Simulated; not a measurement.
# The substitutional impurity Pb_Si in SiO2 (P3_121) at charge −1

One charge state (−1) of a substitutional impurity in SiO2 (P3_121), run in a cell of 72 host atoms with 1 Si taken out and 1 Pb put in.

Calculated with an electronic-structure code; plane-wave PAW DFT, r2SCAN; relaxation and single points of a defect supercell at fixed charge in a uniform background.

## (1) Starting point

The cell holds 72 atoms: 23 Si, 48 O and 1 Pb. Its edges and angles: a = 9.842 Å, b = 9.842 Å, c = 10.833 Å, α = 90.0°, β = 90.0°, γ = 120.0°. It derives from SiO2 (space group P3_121). Nearest the centre at fractional (0.266, 0.266, 0.500): Pb10 at 0.00 Å, O9 at 1.61 Å, O14 at 1.61 Å, O16 at 1.62 Å, O4 at 1.62 Å, Si30 at 3.06 Å, Si38 at 3.06 Å, Si12 at 3.06 Å. The cell carries charge −1.

Screening for the image-charge correction: ε∞ = (2.49, 2.49, 2.52), ε0 = (4.64, 4.64, 4.86), computed on the host (DFPT, PBEsol, on the r2SCAN cell), and a cell off the functional's own equilibrium shifts the ionic part.

The cell's shortest repeat is 9.8 Å.

The total moment is held at 1 μB.

## (2) Relaxing the atoms, r2SCAN

Each atom starts 0.05 Å or so off its site in a random direction: a symmetric start keeps its symmetry, and would miss off-centre moves and Jahn–Teller distortions. Forces are taken at one point at (¼, ¼, ¼). The cell holds 1 electron more than the neutral one, with a uniform background that keeps it neutral on the whole. The electron count is odd, so at least one spin is unpaired; this run locks the moment at 1 μB.

File qm1_M1.relax/input.yaml:

```yaml
crystal:
  lattice:
    - [9.84220413, 0.0, 0.0]
    - [-4.92110207, 8.52359881, 0.0]
    - [0.0, 0.0, 10.83306953]
  atoms:
    - { symbol: Si, position: [0.26551436, 0.26551436, 0.0] }
    - { symbol: Si, position: [0.0, 0.23448564, 0.33333333] }
    - { symbol: Si, position: [0.23448564, 0.0, 0.16666667] }
    - { symbol: O, position: [0.13451903, 0.2066065, 0.39229212] }
    - { symbol: O, position: [0.2933935, 0.42791253, 0.05895878] }
    - { symbol: O, position: [0.07208747, 0.36548097, 0.22562545] }
    - { symbol: O, position: [0.2066065, 0.13451903, 0.10770788] }
    - { symbol: O, position: [0.36548097, 0.07208747, 0.27437455] }
    - { symbol: O, position: [0.42791253, 0.2933935, 0.44104122] }
    - { symbol: Pb, position: [0.26551436, 0.26551436, 0.5] }
    - { symbol: Si, position: [0.0, 0.23448564, 0.83333333] }
    - { symbol: Si, position: [0.23448564, 0.0, 0.66666667] }
    - { symbol: O, position: [0.13451903, 0.2066065, 0.89229212] }
    - { symbol: O, position: [0.2933935, 0.42791253, 0.55895878] }
    - { symbol: O, position: [0.07208747, 0.36548097, 0.72562545] }
    - { symbol: O, position: [0.2066065, 0.13451903, 0.60770788] }
    - { symbol: O, position: [0.36548097, 0.07208747, 0.77437455] }
    - { symbol: O, position: [0.42791253, 0.2933935, 0.94104122] }
    - { symbol: Si, position: [0.26551436, 0.76551436, 0.0] }
    - { symbol: Si, position: [0.0, 0.73448564, 0.33333333] }
    - { symbol: Si, position: [0.23448564, 0.5, 0.16666667] }
    - { symbol: O, position: [0.13451903, 0.7066065, 0.39229212] }
    - { symbol: O, position: [0.2933935, 0.92791253, 0.05895878] }
    - { symbol: O, position: [0.07208747, 0.86548097, 0.22562545] }
    - { symbol: O, position: [0.2066065, 0.63451903, 0.10770788] }
    - { symbol: O, position: [0.36548097, 0.57208747, 0.27437455] }
    - { symbol: O, position: [0.42791253, 0.7933935, 0.44104122] }
    - { symbol: Si, position: [0.26551436, 0.76551436, 0.5] }
    - { symbol: Si, position: [0.0, 0.73448564, 0.83333333] }
    - { symbol: Si, position: [0.23448564, 0.5, 0.66666667] }
    - { symbol: O, position: [0.13451903, 0.7066065, 0.89229212] }
    - { symbol: O, position: [0.2933935, 0.92791253, 0.55895878] }
    - { symbol: O, position: [0.07208747, 0.86548097, 0.72562545] }
    - { symbol: O, position: [0.2066065, 0.63451903, 0.60770788] }
    - { symbol: O, position: [0.36548097, 0.57208747, 0.77437455] }
    - { symbol: O, position: [0.42791253, 0.7933935, 0.94104122] }
    - { symbol: Si, position: [0.76551436, 0.26551436, 0.0] }
    - { symbol: Si, position: [0.5, 0.23448564, 0.33333333] }
    - { symbol: Si, position: [0.73448564, 0.0, 0.16666667] }
    - { symbol: O, position: [0.63451903, 0.2066065, 0.39229212] }
    - { symbol: O, position: [0.7933935, 0.42791253, 0.05895878] }
    - { symbol: O, position: [0.57208747, 0.36548097, 0.22562545] }
    - { symbol: O, position: [0.7066065, 0.13451903, 0.10770788] }
    - { symbol: O, position: [0.86548097, 0.07208747, 0.27437455] }
    - { symbol: O, position: [0.92791253, 0.2933935, 0.44104122] }
    - { symbol: Si, position: [0.76551436, 0.26551436, 0.5] }
    - { symbol: Si, position: [0.5, 0.23448564, 0.83333333] }
    - { symbol: Si, position: [0.73448564, 0.0, 0.66666667] }
    - { symbol: O, position: [0.63451903, 0.2066065, 0.89229212] }
    - { symbol: O, position: [0.7933935, 0.42791253, 0.55895878] }
    - { symbol: O, position: [0.57208747, 0.36548097, 0.72562545] }
    - { symbol: O, position: [0.7066065, 0.13451903, 0.60770788] }
    - { symbol: O, position: [0.86548097, 0.07208747, 0.77437455] }
    - { symbol: O, position: [0.92791253, 0.2933935, 0.94104122] }
    - { symbol: Si, position: [0.76551436, 0.76551436, 0.0] }
    - { symbol: Si, position: [0.5, 0.73448564, 0.33333333] }
    - { symbol: Si, position: [0.73448564, 0.5, 0.16666667] }
    - { symbol: O, position: [0.63451903, 0.7066065, 0.39229212] }
    - { symbol: O, position: [0.7933935, 0.92791253, 0.05895878] }
    - { symbol: O, position: [0.57208747, 0.86548097, 0.22562545] }
    - { symbol: O, position: [0.7066065, 0.63451903, 0.10770788] }
    - { symbol: O, position: [0.86548097, 0.57208747, 0.27437455] }
    - { symbol: O, position: [0.92791253, 0.7933935, 0.44104122] }
    - { symbol: Si, position: [0.76551436, 0.76551436, 0.5] }
    - { symbol: Si, position: [0.5, 0.73448564, 0.83333333] }
    - { symbol: Si, position: [0.73448564, 0.5, 0.66666667] }
    - { symbol: O, position: [0.63451903, 0.7066065, 0.89229212] }
    - { symbol: O, position: [0.7933935, 0.92791253, 0.55895878] }
    - { symbol: O, position: [0.57208747, 0.86548097, 0.72562545] }
    - { symbol: O, position: [0.7066065, 0.63451903, 0.60770788] }
    - { symbol: O, position: [0.86548097, 0.57208747, 0.77437455] }
    - { symbol: O, position: [0.92791253, 0.7933935, 0.94104122] }
  host:
    repeats: [2, 2, 2]
    atoms:
      - { symbol: Si, position: [0.53102872, 0.53102872, 0.0] }
      - { symbol: Si, position: [0.0, 0.46897128, 0.66666667] }
      # ... 7 more atoms of the perfect host
total_charge: -1
basis:
  ecutwfc: 500
  xc_grid: 2
hamiltonian:
  xc: r2scan
  pseudopotentials: { kind: paw, paw: { folder: soft_1 } }
kpoints:
  mp_grid: { grid: [1, 1, 1], shift: [0.25, 0.25, 0.25] }
magnetization:
  spin_polarized: true
  initial_magnetization: 1
  spin_locking: { lock_magnetization: hard }
scf:
  occupations: { method: fixed }
  max_iter: 60
output:
  forces: true
  charged_corrections:
    epsilon: [2.49, 2.49, 2.52]
    static_epsilon: [4.64, 4.64, 4.86]
    defect_position: [0.265514, 0.265514, 0.5]
relax:
  f_tol: 0.02
  max_steps: 80
  random_displacement: { amplitude: 0.05, seed: 9822 }
checkpoint:
  write: "../qm1_M1.relax.run"
  compress: false
  write_wavefunctions: true
  write_every: 100000
```

Command:

```sh
$ dft run input.yaml --threads 4 --pin off --max-ram 15073MiB --backend cpu --events-out ev --progress --plain --runs-dir out
```

Numbers of over 12 decimals in the logs are rounded to 6 here.

What it wrote:

```text
[... repeated set-up lines and file paths are left out, and long positions are rounded to six places ...]
Warning: This run holds its total moment fixed (magnetization.spin_locking.lock_magnetization: hard) and mixes its density by anderson or broyden (scf.mixing.algorithm, typed or taken by auto). [...]
Engine: dft, aarch64-unknown-linux-gnu
Pseudopotentials: kind: paw
Pseudopotential: Si, paw, valence charge 4, recommended cutoff 500 eV (meta_gga), soft_1/Si.paw
Pseudopotential: O, paw, valence charge 6, recommended cutoff 500 eV (meta_gga), soft_1/O.paw
Pseudopotential: Pb, paw, valence charge 14, recommended cutoff 500 eV (meta_gga), soft_1/Pb.paw
Functional definition: r2SCAN
  parameter k0 = 0.174
  parameter k1 = 0.065
  parameter a1 = 4.9479
  exchange = r2scan_x(k0 = k0, k1 = k1, a1 = a1)
  correlation = r2scan_c
Crystal: 72 atoms, lattice volume = 908.797 Å³
Basis set: ecut = 500 eV, 23025 PW (Γ), exchange–correlation on 144×144×160 points (8 copies of the dense FFT grid, shifted against one another)
Bands: 270, of which v1, the nominal top of the filled ones, is band 198 counted from 1 (197 counted from 0)
Symmetry: 1 space group operations
k-points: 1
Non-local potential: Si, projectors of the file, l = 0: 2, l = 1: 2, l = 2: 1
Non-local potential: O, projectors of the file, l = 0: 2, l = 1: 2, l = 2: 1
Non-local potential: Pb, projectors of the file, l = 0: 2, l = 1: 2, l = 2: 2, l = 3: 1
PAW form: soft (Blöchl's): semilocal exchange-correlation on the pseudo side does not see the compensation charge
PAW frozen core: Si, regenerated for the run's functional (the file was generated under x = pbe(κ = 0.804, μ = 0.219515), c = pbe(β = 0.066725))
PAW frozen core: O, regenerated for the run's functional (the file was generated under x = pbe(κ = 0.804, μ = 0.219515), c = pbe(β = 0.066725))
PAW frozen core: Pb, regenerated for the run's functional (the file was generated under x = pbe(κ = 0.804, μ = 0.219515), c = pbe(β = 0.066725))
PAW one-centre angular grid: Si, 302 points (default); XC on 160 Gauss nodes
PAW one-centre angular grid: O, 302 points (default); XC on 160 Gauss nodes
PAW one-centre angular grid: Pb, 590 points (default); XC on 160 Gauss nodes
Initial density: superposition of atomic densities (chi_scale 0.1, normalization cell, long waves kept (reshape's long-wave potential 0.17 eV rms))
Starting moments: Σ|m| = 1 μB on 72 of 72 sites
Initial wavefunctions: pseudopotential atomic-orbital guess
Functional: x = r2scan, c = r2scan; τ floored in thin density (d = 2e-4 eV/Å³)
SCF iter   1: F=—  HF=-54000.100019 eV  |F-HF|=—  |Δ(HF+E_count)|=         —  Δρ=6.49e-2 (↑6.44e-2 ↓6.49e-2)  dr2=1.40e2  dr2_τ=4.29e0  dr2_m=5.14e-2  M=1.000 μB ∫|m|=1.033 μB  β_m=1.20  ethr=3.10e-3  ⟨swp⟩=5.0  Hψ=2070  notcnv=0  defer=138
preconditioner: auto → Resta (q_TF=auto, 2.375 Å⁻¹)  ε∞=2.9  [insulator: Δε(μ)=1.009 eV  Ē_g=15.200 eV  n_scr=212 (ndim 8)  ℏωp=20.9 eV  f_vac=0.004  ε∞_Penn≈2.9]
spin=Collinear: Resta preconditioning applied to the charge; magnetization (m = ρ↑ − ρ↓) channel mixes plain (no charge-response kernel on spin).
SCF iter   2: F=—  HF=-53974.003714 eV  |F-HF|=—  |Δ(HF+E_count)|=    2.61e1  Δρ=3.25e-2 (↑3.25e-2 ↓3.25e-2)  dr2=3.67e1  dr2_τ=4.06e-1  dr2_m=4.30e-3  M=1.000 μB ∫|m|=1.085 μB  β_m=1.20  ethr=3.10e-3  ⟨swp⟩=3.0  Hψ=965  notcnv=0  defer=140  κ⁻¹=1.0e0(r=1)
SCF iter   3: F=—  HF=-53971.248570 eV  |F-HF|=—  |Δ(HF+E_count)|=    2.76e0  Δρ=1.61e-2 (↑1.61e-2 ↓1.60e-2)  dr2=4.81e0  dr2_τ=8.25e-2  dr2_m=3.52e-3  M=1.000 μB ∫|m|=1.063 μB  β_m=1.20  ethr=3.10e-3  ⟨swp⟩=4.0  Hψ=1018  notcnv=0  defer=139  κ⁻¹=5.5e-2(r=2)
SCF iter   4: F=—  HF=-53971.826006 eV  |F-HF|=—  |Δ(HF+E_count)|=   5.77e-1  Δρ=1.04e-2 (↑1.04e-2 ↓1.01e-2)  dr2=1.60e0  dr2_τ=3.77e-2  dr2_m=1.41e-3  M=1.000 μB ∫|m|=1.062 μB  β_m=1.20  ethr=1.22e-3  ⟨swp⟩=3.0  Hψ=665  notcnv=0  defer=141  κ⁻¹=6.8e-3(r=3)
SCF iter   5: F=—  HF=-53972.113748 eV  |F-HF|=—  |Δ(HF+E_count)|=   2.88e-1  Δρ=1.90e-3 (↑1.57e-3 ↓1.90e-3)  dr2=6.25e-2  dr2_τ=1.90e-3  dr2_m=5.57e-3  M=1.000 μB ∫|m|=1.057 μB  β_m=1.20  ethr=4.05e-4  ⟨swp⟩=3.0  Hψ=759  notcnv=0  defer=141  κ⁻¹=4.6e-4(r=4)
SCF iter   6: F=—  HF=-53972.125553 eV  |F-HF|=—  |Δ(HF+E_count)|=   1.18e-2  Δρ=1.15e-3 (↑1.13e-3 ↓1.15e-3)  dr2=3.13e-2  dr2_τ=7.62e-4  dr2_m=4.03e-4  M=1.000 μB ∫|m|=1.045 μB  β_m=1.20  ethr=1.58e-5  ⟨swp⟩=3.5  Hψ=816  notcnv=0  defer=141  κ⁻¹=1.2e-4(r=5)
SCF iter   7: F=—  HF=-53972.138038 eV  |F-HF|=—  |Δ(HF+E_count)|=   1.25e-2  Δρ=5.96e-4 (↑4.83e-4 ↓5.96e-4)  dr2=5.98e-3  dr2_τ=1.67e-4  dr2_m=1.16e-4  M=1.000 μB ∫|m|=1.049 μB  β_m=1.20  ethr=7.92e-6  ⟨swp⟩=3.0  Hψ=832  notcnv=0  defer=141  κ⁻¹=3.5e-5(r=6)
SCF iter   8: F=—  HF=-53972.141845 eV  |F-HF|=—  |Δ(HF+E_count)|=   3.81e-3  Δρ=3.40e-4 (↑3.40e-4 ↓3.10e-4)  dr2=2.25e-3  dr2_τ=5.17e-5  dr2_m=2.66e-5  M=1.000 μB ∫|m|=1.049 μB  β_m=1.20  ethr=1.51e-6  ⟨swp⟩=2.0  Hψ=730  notcnv=0  defer=141  κ⁻¹=1.6e-5(r=7)
SCF iter   9: F=—  HF=-53972.143591 eV  |F-HF|=—  |Δ(HF+E_count)|=   1.75e-3  Δρ=9.75e-5 (↑9.49e-5 ↓9.75e-5)  dr2=1.92e-4  dr2_τ=5.55e-6  dr2_m=1.16e-5  M=1.000 μB ∫|m|=1.048 μB  β_m=1.20  ethr=5.69e-7  ⟨swp⟩=2.0  Hψ=803  notcnv=0  defer=141  κ⁻¹=2.2e-6(r=8)
[...]
relax step   9: F+E_penalty+E_count = -53992.59357204 eV  Δ(F+E_penalty+E_count) = -9.378e-4 eV  max|allowed force component| = 2.700e-2 eV/Å  Δτ_max = 0.0093 Å  (8 SCF iters, accepted)
[...]
relax step  10: F+E_penalty+E_count = -53992.59428788 eV  Δ(F+E_penalty+E_count) = -7.158e-4 eV  max|allowed force component| = 1.003e-2 eV/Å  Δτ_max = 0.0280 Å  (9 SCF iters, accepted)
NSCF: frozen V_eff on 1 k-points
the band table was solved once a step of the walk had ended and its energy, with any forces and stress, was formed, with the checks that follow a solve (2957 applications of the Hamiltonian). They found nothing against the state; [...]
iter 1 solved again at ethr=7.57e-12 eV; its pass at ethr=3.10e-3 eV (dr2=2.99e-8 eV) is discarded
SCF iter   1: F=—  HF=-53992.594288 eV  |F-HF|=—  |Δ(HF+E_count)|=         —  Δρ=1.21e-6 (↑1.21e-6 ↓1.15e-6)  dr2=2.99e-8  dr2_τ=6.21e-10  dr2_m=4.40e-10  M=1.000 μB ∫|m|=1.233 μB  β_m=1.20  ethr=7.57e-12  ⟨swp⟩=1.0  Hψ=1502  notcnv=0
SCF iter   2: F=-53992.594288 eV  HF=-53992.594288 eV  |F-HF|=1.61e-8  |Δ(HF+E_count)|=   1.13e-8  Δρ=8.41e-7 (↑8.41e-7 ↓8.41e-7)  dr2=1.75e-8  dr2_τ=3.13e-10  dr2_m=9.17e-12  M=1.000 μB ∫|m|=1.233 μB  ethr=7.57e-12  ⟨swp⟩=2.5  Hψ=944  notcnv=0
SCF 11 converged in 2 iterations: F = -53992.594288 eV  dr2 = 1.75e-8
NSCF: frozen V_eff on 1 k-points
the band table was solved once a step of the walk had ended and its energy, with any forces and stress, was formed, with the checks that follow a solve (1870 applications of the Hamiltonian). They found nothing against the state; [...]
SCF converged after 2 iterations
Stability not checked: this state was not tested for a lower state beside it, because the mixer in use, unlike msr1, does not test its closes by its own steps (another_mixer; see scf.mixing.algorithm and scf.lower_state_search)
Magnetization: 1.0000 μB (198.0000 up, 197.0000 down)
Absolute magnetization: 1.1512 μB (∫|ρ↑−ρ↓|, with the PAW one-centre terms)
Spin contamination: 0.0034 ħ² per cell (⟨S²⟩ above its minimum at these occupations)
Per-site moments (μB) at R_I (Å): [(1.2172219079232943e-5, 0.663873), (0.000858732, 0.653754), (-3.594361181274462e-5, 0.663066), [... 69 left out ...]
Free energy (F): -53992.594288 eV
Harris-Foulkes:  -53992.594288 eV  (|F-HF|=1.61e-8)
Internal energy: -53992.594288 eV  (E = F + TS)
E sigma→0 (E₀):  -53992.594288 eV
Fermi energy:    5.379910 (↑ 5.379910, ↓ 2.894062) eV
--- Per-component energies (eV) ---
  E_band       = -1907.478599
  E_kinetic    = 9661.610693
  E_local      = -24308.061643  (includes V_loc(G=0)·N_el)
  E_nonlocal   = 3283.712979
  E_hartree    = 8971.134083
  E_xc         = -4870.241383
  E_vxc        = -6333.521064  (∫ρ·V_xc dr)
  E_paw        = -30309.966735  (= ΣΔE_a)
  E_vpaw       = -2550.920371  (= ΣTr[D̂ρ^β])
  E_aug_tail   = 0.013508  (compensation charges beyond the density's cutoff)
  E_vtau       = 397.419526  (kinetic-family band-sum trace: ∫τ·v_τ [+ j·A + Jᵃ·Aᵃ] dr)
  E_ewald      = -16418.469956
  E_core_change = -2.325833  (= ΣΔE_core)
  E_smearing   = -0.000000  (= −TS)
  E_closure    = 0.000000  (closes the sum)
  E_deformation_potential = -12.116866  (in the stress; not in F)
  Σ components = -53992.594288   (vs F -53992.594288, Δ=0.00e0)
--- Forces (eV/Å), atoms counted from 1 ---
  atom   1  Si     0.00053331    -0.00004964    -0.00154152
  atom   2  Si     0.00151212    -0.00341600     0.00279164
  [... 1 atom left out ...]
  atom   4  O     -0.00446104    -0.00317467    -0.00330906
  [... 4 atoms left out ...]
  atom   9  O     -0.00448966     0.00172385     0.00139375
  atom  10  Pb    -0.00003592     0.00738776     0.01005318
  [... 1 atom left out ...]
  atom  12  Si     0.00033061     0.00155287    -0.00051907
  [... 1 atom left out ...]
  atom  14  O      0.00769302    -0.00316333    -0.00167284
  [... 1 atom left out ...]
  atom  16  O      0.00025331     0.00213684    -0.00246640
  [... 13 atoms left out ...]
  atom  30  Si    -0.00194590    -0.00331360     0.00085655
  [... 1 atom left out ...]
  atom  32  O      0.00046806    -0.00092862    -0.00238691
  [... 5 atoms left out ...]
  atom  38  Si     0.00029926    -0.00212848    -0.00395599
  [... 34 atoms left out ...]
  max |Σ_I F_I| component: 8.37e-4 eV/Å
--- Charged-cell corrections in eV (Makov–Payne, q = -1.000 e, ε = [4.640, 4.640, 4.860]) ---
  F (periodic)     = -53992.594288  (uncorrected; the corrections below are reported, never added to it)
  E_corr1          = +0.447975  (monopole, q²α_M/2ε̄L, of the cell on which ε is isotropic)
  F Makov-Payne    = -53992.146313  (F + E_corr1; no measured alignment; for a localised charge, not one spread in a band: unchecked)
  no potential alignment in this run, which stands beside a crystal: run the host's input off dft write-host-input, and read the two finished runs by dft place-levels (neither reads a slab, a wire or a sheet, whose cell leaves a vacuum)
--- Band table (eV) ---
  k-point 0 ↑: bands = ["-17.9924", "-17.8288", "-17.7856", "-17.7508", [... 262 left out ...] "15.0963", "15.1415", "15.2216", "15.2426"]
  k-point 0 ↓: bands = ["-17.9909", "-17.8270", "-17.7841", "-17.7485", [... 262 left out ...] "15.1121", "15.1596", "15.2304", "15.2532"]
--- Relaxed structure (10 steps of the walk, 10 accepted, 0 SCFs on fresh bases) ---
  F+E_penalty+E_count = -53992.59428788 eV   max|allowed force component| = 1.003e-2 eV/Å
  atoms:
    - { symbol: Si, position: [0.274970, 0.274578, -0.000512] }
    - { symbol: Si, position: [-0.001524, 0.217875, 0.317718] }
    [... 1 atom left out ...]
    - { symbol: O, position: [0.131883, 0.175794, 0.342555] }
    [... 4 atoms left out ...]
    - { symbol: O, position: [0.507195, 0.314696, 0.448168] }
    - { symbol: Pb, position: [0.286086, 0.289213, 0.497449] }
    [... 1 atom left out ...]
    - { symbol: Si, position: [0.220821, 0.000913, 0.679945] }
    [... 1 atom left out ...]
    - { symbol: O, position: [0.326416, 0.512935, 0.558160] }
    [... 1 atom left out ...]
    - { symbol: O, position: [0.182647, 0.136559, 0.653512] }
    [... 13 atoms left out ...]
    - { symbol: Si, position: [0.234272, 0.530286, 0.671535] }
    [... 1 atom left out ...]
    - { symbol: O, position: [0.280163, 0.948278, 0.556852] }
    [... 5 atoms left out ...]
    - { symbol: Si, position: [0.528727, 0.231868, 0.330213] }
    [... 34 atoms left out ...]
```

It took 7.9 min on 4 threads of Arm Neoverse V1, shared host; peak memory 3.7 GiB; 31 min of CPU time.

The steps of the relaxation:

| step | energy less that of the first step (eV) | largest force component (eV/Å) |
| --- | --- | --- |
| 1 | 0.0000 | 30.0906 |
| 2 | -11.7514 | 10.9206 |
| 3 | -17.8013 | 3.2546 |
| 4 | -19.6709 | 0.9292 |
| 5 | -20.2880 | 0.2893 |
| 6 | -20.4394 | 0.1100 |
| 7 | -20.4468 | 0.0883 |
| 8 | -20.4489 | 0.0377 |
| 9 | -20.4499 | 0.0270 |
| 10 | -20.4506 | 0.0100 |

The atoms that moved most (Å, from the sites as typed, ahead of the random displacement, the mean shift of all atoms taken out):

| atom | dx | dy | dz | length |
| --- | --- | --- | --- | --- |
| O14 | -0.094 | 0.728 | -0.005 | 0.734 |
| O9 | 0.675 | 0.185 | 0.081 | 0.704 |
| O4 | 0.125 | -0.259 | -0.535 | 0.607 |
| O16 | -0.247 | 0.021 | 0.500 | 0.558 |
| O40 | 0.376 | -0.070 | -0.224 | 0.443 |
| O34 | -0.251 | 0.281 | 0.215 | 0.433 |
| O35 | -0.258 | 0.113 | 0.205 | 0.348 |
| Si30 | -0.152 | 0.262 | 0.057 | 0.308 |

The largest force component ends at 0.0100 eV/Å, within the tolerance of 0.02 eV/Å. The energy fell by 20.45 eV, counted from the randomly displaced start.

Neighbours of Pb10 at the end:

| atom | distance (Å) |
| --- | --- |
| O9 | 2.130 |
| O14 | 2.136 |
| O16 | 2.150 |
| O4 | 2.161 |
| Si2 | 3.211 |
| Si12 | 3.248 |
| Si38 | 3.264 |
| Si30 | 3.264 |
| O45 | 3.324 |

(Continued in part 2 of 2.)

[Logs are printed without paths, hosts, clocks, repeated set-up lines and the standing remarks that a program may print on its own settings, such as how far it seeks lower states.]

[Hosts, paths, dates, database ids (printed as entryN), source tags and the programs' standing remarks are cut or masked in the printed files.]

[A defect's name tells the site on which it was built; relaxed atoms can leave that site.]

[For some hosts the program warned that the k-mesh of the response run may be too coarse for force constants and the static dielectric constant; such warnings are not shown here.]
